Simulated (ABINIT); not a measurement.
# Beyond one shot: SrCl2 (Fm-3m), part 3 of 3

Aim: iterate the self-energy on SrCl2 (Fm-3m) and follow the gap from cycle to cycle.

ABINIT 10.8.3; PBE and many-body steps on it, plane waves. Known limits of the many-body steps: not at the basis limit; no spin-orbit coupling; coarse k mesh.

So far. Step 11 (QSGW, cycle 3): Against the cycle before, the gap moves by +0.035 eV.

### 14. QSGW, cycle 4

This step: QSGW on PBE, plane waves, norm-conserving pseudopotentials.

Contents of run.abi:

```
acell 3*1.0 Angstrom
rprim 
  -0.000000000000 3.488350000000 3.488350000000
  3.488350000000 -0.000000000000 3.488350000000
  3.488350000000 3.488350000000 -0.000000000000
ntypat 2
znucl 38 17
natom 3
typat 1 2 2
xred 
  0.000000000000 0.000000000000 0.000000000000
  0.250000000000 0.250000000000 0.250000000000
  0.750000000000 0.750000000000 0.750000000000
pp_dirpath "pseudos"
pseudos "Sr.upf, Cl.upf"
ecut 28
ngkpt 2 2 2
nshiftk 1
shiftk 0 0 0
kptopt 1
chksymbreak 0
istwfk *1
occopt 1
irdwfk 1
optdriver 4
nband 46
gwcalctyp 28
ecutsigx 28
symsigma 0
nkptgw 3
kptgw 
  0.0000000000 0.0000000000 0.0000000000
  0.5000000000 0.0000000000 0.0000000000
  0.5000000000 0.5000000000 0.0000000000
bdgw 
  7 18
  7 18
  7 18
ecuteps 3.2
irdscr 1
ppmodel 1
irdqps 1
rhoqpmix 0.3
indata_prefix "in"
outdata_prefix "out"
tmpdata_prefix "tmp"
```

Run with:

```sh
$ OMP_NUM_THREADS=1 mpirun -n 4 abinit run.abi > log
```

Numbers of over 12 decimals in the logs are rounded to 6 here.

Log:

```text
.Version 10.8.3 of ABINIT. v10.8.2 released Aug 2026.

 Symmetries : space group Fm -3 m (#225); Bravais cF (face-center cubic)
[... echo of the input left out ...]
== DATASET  1 ==================================================================
-   mpi_nproc: 4, omp_nthreads: 1 (-1 if OMP is not activated)

--- !DatasetInfo
iteration_state: {dtset: 1, }
dimensions: {natom: 3, nkpt: 3, mband: 46, nsppol: 1, nspinor: 1, nspden: 1, mpw: 4088, }
cutoff_energies: {ecut:  28.0, pawecutdg:  -1.0, }
[...]
Convergence of QP corrections
 >>>>> For spin  1 <<<<<
.  kptgw no:  1; Maximum DeltaE = (   0.000   0.000) for band index:  6
.  kptgw no:  2; Maximum DeltaE = (   0.010  -0.000) for band index: 10
.  kptgw no:  3; Maximum DeltaE = (   0.010  -0.000) for band index: 10

== END DATASET(S) ==============================================================
================================================================================

 -outvars: echo values of variables after computation  --------
           etotal      0.0000000000E+00
            nband          46
             nkpt           3
          spgroup         225
 [... the other variables as echoed above ...]

 Calculation completed.
```

Wall time 6.8 s (4 MPI ranks of Arm Neoverse V1, shared host); peak memory 0.75 GiB; 27 s of CPU time.

This step gave:

| Quantity | Value |
| --- | --- |
| quasiparticle gap on the points computed | 7.91 eV |
| gap of the density functional on the mesh | 5.343 eV |
| k of the valence top | 0.5, 0.5, 0 |
| k of the conduction bottom | 0, 0, 0 |
| least direct quasiparticle gap on the computed points | 8.341 eV |

Against the cycle before, the gap moves by −0.008 eV.

### 15. Screening, 2×2×2 mesh, 46 bands, screening to 87.1 eV

This step: RPA screening on PBE, plane waves, norm-conserving pseudopotentials.

Changes to run.abi since step 14:

```diff
@@ -24,21 +24,13 @@
 irdwfk 1
-optdriver 4
+optdriver 3
 nband 46
+ecuteps 3.2
+inclvkb 2
+awtr 1
+symchi 1
 gwcalctyp 28
-ecutsigx 28
-symsigma 0
-nkptgw 3
-kptgw 
-  0.0000000000 0.0000000000 0.0000000000
-  0.5000000000 0.0000000000 0.0000000000
-  0.5000000000 0.5000000000 0.0000000000
-bdgw 
-  7 18
-  7 18
-  7 18
-ecuteps 3.2
-irdscr 1
-ppmodel 1
-irdqps 1
-rhoqpmix 0.3
+mbpt_sciss 3.200 eV
+nqptdm 1
+qptdm 
+  0 0 0
 indata_prefix "in"
```

Log:

```text
.Version 10.8.3 of ABINIT. v10.8.2 released Aug 2026.

 Symmetries : space group Fm -3 m (#225); Bravais cF (face-center cubic)
[... echo of the input left out ...]
== DATASET  1 ==================================================================
-   mpi_nproc: 4, omp_nthreads: 1 (-1 if OMP is not activated)

--- !DatasetInfo
iteration_state: {dtset: 1, }
dimensions: {natom: 3, nkpt: 3, mband: 46, nsppol: 1, nspinor: 1, nspden: 1, mpw: 4088, }
cutoff_energies: {ecut:  28.0, pawecutdg:  -1.0, }
[...]
[... chi0 elements left out ...]
 For q-point:  0.000010 0.000020 0.000030
  dielectric constant =   2.4442
  dielectric constant without local fields =   2.7891

  Average fulfillment of the sum rule on Im[epsilon] for q-point    1 :     56.75  [%]
[... wings left out ...]
== END DATASET(S) ==============================================================
================================================================================

 -outvars: echo values of variables after computation  --------
           etotal      0.0000000000E+00
            nband          46
             nkpt           3
          spgroup         225
 [... the other variables as echoed above ...]

 Calculation completed.
```

The job ended after 3.1 s (4 MPI ranks; peak memory 0.47 GiB; 12 s of CPU time).

This step gave:

* ε∞ with local fields, on this mesh, along the program's q direction: 2.444
* the same without local fields: 2.789
* plasma frequency: 19.74 eV
* plane waves in the screening matrix: 169

This screening uses the functional's bands under a rigid shift, the mean opening of the cycle before.

### 16. Screening, 2×2×2 mesh, 46 bands, screening to 87.1 eV

This step: RPA screening on PBE from quasiparticle energies and orbitals, plane waves, norm-conserving pseudopotentials.

Changes to run.abi since step 15:

```diff
@@ -30,7 +30,8 @@
 symchi 1
+irdqps 1
 gwcalctyp 28
-mbpt_sciss 3.200 eV
-nqptdm 1
+nqptdm 2
 qptdm 
-  0 0 0
+  0.5000000000 0.0000000000 0.0000000000
+  0.5000000000 0.5000000000 0.0000000000
 indata_prefix "in"
```

Contents of mrgscr.stdin:

```
2
merged
q0_SCR
out_SCR
1
```

Run with:

```sh
$ OMP_NUM_THREADS=1 mpirun -n 4 abinit run.abi > log; mrgscr < mrgscr.stdin
```

Log:

```text
.Version 10.8.3 of ABINIT. v10.8.2 released Aug 2026.

 Symmetries : space group Fm -3 m (#225); Bravais cF (face-center cubic)
[... echo of the input left out ...]
== DATASET  1 ==================================================================
-   mpi_nproc: 4, omp_nthreads: 1 (-1 if OMP is not activated)

--- !DatasetInfo
iteration_state: {dtset: 1, }
dimensions: {natom: 3, nkpt: 3, mband: 46, nsppol: 1, nspinor: 1, nspden: 1, mpw: 4088, }
cutoff_energies: {ecut:  28.0, pawecutdg:  -1.0, }
[...]
q-point number  2        q = ( 0.500000, 0.500000, 0.000000) [r.l.u.]
--------------------------------------------------------------------------------
[... chi0 elements left out ...]
  Average fulfillment of the sum rule on Im[epsilon] for q-point    3 :     65.39  [%]

== END DATASET(S) ==============================================================
================================================================================

 -outvars: echo values of variables after computation  --------
           etotal      0.0000000000E+00
            nband          46
             nkpt           3
          spgroup         225
 [... the other variables as echoed above ...]

 Calculation completed.
```

Run time: 2.7 s. Hardware: 4 MPI ranks; peak memory 0.13 GiB; 10 s of CPU time.

This step gave:

```yaml
plasma_frequency: 19.74 eV
plane_waves_in_the_screening_matrix: 169
```

This screening reads the quasiparticle levels of the cycle before.

### 17. QSGW, cycle 5

This step: QSGW on PBE, plane waves, norm-conserving pseudopotentials.

Changes to run.abi since step 16:

```diff
@@ -24,14 +24,21 @@
 irdwfk 1
-optdriver 3
+optdriver 4
 nband 46
-ecuteps 3.2
-inclvkb 2
-awtr 1
-symchi 1
-irdqps 1
 gwcalctyp 28
-nqptdm 2
-qptdm 
+ecutsigx 28
+symsigma 0
+nkptgw 3
+kptgw 
+  0.0000000000 0.0000000000 0.0000000000
   0.5000000000 0.0000000000 0.0000000000
   0.5000000000 0.5000000000 0.0000000000
+bdgw 
+  7 18
+  7 18
+  7 18
+ecuteps 3.2
+irdscr 1
+ppmodel 1
+irdqps 1
+rhoqpmix 0.3
 indata_prefix "in"
```

Run with:

```sh
$ OMP_NUM_THREADS=1 mpirun -n 4 abinit run.abi > log
```

Log:

```text
.Version 10.8.3 of ABINIT. v10.8.2 released Aug 2026.

 Symmetries : space group Fm -3 m (#225); Bravais cF (face-center cubic)
[... echo of the input left out ...]
== DATASET  1 ==================================================================
-   mpi_nproc: 4, omp_nthreads: 1 (-1 if OMP is not activated)

--- !DatasetInfo
iteration_state: {dtset: 1, }
dimensions: {natom: 3, nkpt: 3, mband: 46, nsppol: 1, nspinor: 1, nspden: 1, mpw: 4088, }
cutoff_energies: {ecut:  28.0, pawecutdg:  -1.0, }
[...]
Convergence of QP corrections
 >>>>> For spin  1 <<<<<
.  kptgw no:  1; Maximum DeltaE = (   0.000   0.000) for band index:  5
.  kptgw no:  2; Maximum DeltaE = (   0.009   0.000) for band index: 10
.  kptgw no:  3; Maximum DeltaE = (  -0.008  -0.000) for band index:  6

== END DATASET(S) ==============================================================
================================================================================

 -outvars: echo values of variables after computation  --------
           etotal      0.0000000000E+00
            nband          46
             nkpt           3
          spgroup         225
 [... the other variables as echoed above ...]

 Calculation completed.
```

The job ended after 7.3 s (4 MPI ranks; peak memory 0.75 GiB; 29 s of CPU time).

This step gave:

```
quasiparticle gap on the points computed              : 7.899 eV
gap of the density functional on the mesh             : 5.343 eV
k of the valence top                                  : 0.5, 0.5, 0
k of the conduction bottom                            : 0, 0, 0
least direct quasiparticle gap on the computed points : 8.331 eV
```

Against the cycle before, the gap moves by −0.011 eV.

### 18. Side by side

Times are wall times on 4 MPI ranks of Arm Neoverse V1, shared host, good to a factor of about two. A run's time includes the screening step that it read.

| run | mesh | bands | screening cutoff (eV) | DFT gap (eV) | gap on the mesh (eV) | direct (eV) | ε∞ used | time |
| --- | --- | --- | --- | --- | --- | --- | --- | --- |
| G0W0 | 2×2×2 | 46 | 87.1 | 5.343 | 7.216 | 7.631 | 2.89 | 7 s |
| QSGW, cycle 1 | 2×2×2 | 46 | 87.1 | 5.343 | 7.559 | 7.992 | 2.89 | 10 s |
| QSGW, cycle 2 | 2×2×2 | 46 | 87.1 | 5.343 | 7.883 | 8.312 | 2.48 | 13 s |
| QSGW, cycle 3 | 2×2×2 | 46 | 87.1 | 5.343 | 7.918 | 8.348 | 2.45 | 13 s |
| QSGW, cycle 4 | 2×2×2 | 46 | 87.1 | 5.343 | 7.910 | 8.341 | 2.44 | 13 s |
| QSGW, cycle 5 | 2×2×2 | 46 | 87.1 | 5.343 | 7.899 | 8.331 | 2.44 | 13 s |

### 19. What came out

| Quantity | Value |
| --- | --- |
| G0W0 | 7.216 eV |
| QSGW, cycle 1 | 7.559 eV |
| QSGW, cycle 2 | 7.883 eV |
| QSGW, cycle 3 | 7.918 eV |
| QSGW, cycle 4 | 7.910 eV |
| QSGW, cycle 5 | 7.899 eV |
| known limits | not at the basis limit; no spin-orbit coupling; coarse k mesh |

Only the bands that the input lists are updated; the others, empty or deep, keep the functional's energies or take a rigid shift. QSGW ends at 7.90 eV, +0.68 eV from G0W0, after 5 cycles that took 58 s beside the first screening; the last moved the gap by 0.011 eV. Bands and cutoff are finite, so the gap is not at the basis limit. The miss can reach some tenths of an eV and take either sign; the mesh is an error of its own. In the G0W0 runs levels were corrected at 2 k points alone, so a gap called «on the mesh» is the least over those, and an edge elsewhere would be missed. The 2×2×2 mesh is coarse for this cell, which bears on the long-range parts of exchange and screening. In the updated screening the q = 0 part is built from Kohn-Sham bands under a rigid shift, the other q from the quasiparticle levels. The many-body steps are scalar-relativistic: spin-orbit coupling is not in them.

[Paths, hosts, dates, memory and timing lines, banners, echoed tables and standing remarks are left out of the program output.]

[Logs are printed without paths, hosts, clocks, repeated set-up lines and the standing remarks that a program may print on its own settings, such as how far it seeks lower states.]

[Runs of the session that timed out or met a known fault of the program may be left out.]

[Hosts, paths, dates, database ids (printed as entryN), source tags and the programs' standing remarks are cut or masked in the printed files.]

[G0W0 gaps are taken among the corrected bands and points alone; a level outside them can change the order at an edge.]

[Where the unnamed code stands beside ABINIT at settings called matched, ABINIT's density can come from a denser mesh and the files from another edition; pairs whose starting gaps differed by over 0.03 eV were left out, so agreement reads better than it is.]
